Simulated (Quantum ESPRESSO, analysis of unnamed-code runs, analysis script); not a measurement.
# Calculated records

### How much does a low cutoff cost Hf_Al in Al2O3 (R-3c)? (Quantum ESPRESSO)

The cell holds 80 atoms: 31 Al, 1 Hf and 48 O. Cell: a = 10.292 Å, b = 10.292 Å, c = 10.292 Å, α = 55.4°, β = 55.4°, γ = 55.4°. It derives from Al2O3 (space group R-3c). Nearest the centre at fractional (0.426, 0.426, 0.426): Hf2 at 0.18 Å, O25 at 2.05 Å, O18 at 2.05 Å, O47 at 2.06 Å, O20 at 2.07 Å, O26 at 2.07 Å, O49 at 2.07 Å, Al1 at 2.63 Å.

* method: Quantum ESPRESSO plane-wave DFT, PBEsol, GBRV 1.5 PBEsol potentials; relaxation of all atoms of a defect supercell (and 2 further levels or steps)
* program: Quantum ESPRESSO 7.5 and analysis script
* settings of one run: k points one point (1/4, 1/4, 1/4), cutoff 544.228 eV, 201 bands, valence Al: 3.0, O: 6.0, Hf: 12.0 e, potential kinds Al: us, O: us, Hf: us, pp set GBRV 1.5 PBEsol, ecut scale 0.9, cell from relaxed with Quantum ESPRESSO at this level in an earlier run
* cost: 4 runs, 41 min in all on 4 MPI ranks of Arm Neoverse V1, shared host (the runs of this entry)
* notes: The program’s warnings: negative rho and the system is metallic, specify occupations. The cutoff of 40 Ry gives (+1/0) at 5.66 eV from the valence top, in doubt (see the remarks), in a gap of 5.99 eV (charges 0 to +1 were run). What this leaves open: one k-point off the zone centre stands for the whole zone; PBEsol makes the gap too small and tends to spread out bound carriers; spin–orbit coupling, which can matter with heavy atoms, is left out.
* difference in the gap: 0.047 eV
* largest difference in a level: 0.012 eV
* largest difference in a formation energy: 0.006 eV

The corrected levels differ by at most 0.012 eV, the gaps by 0.047 eV and the formation energies by 0.006 eV. The cutoff of 27 Ry gives (+1/0) at 5.65 eV from the valence top, in doubt (see the remarks), in a gap of 5.94 eV (charges 0 to +1 were run).

[Hosts, paths, dates, database ids (printed as entryN), source tags and the programs' standing remarks are cut or masked in the printed files.]
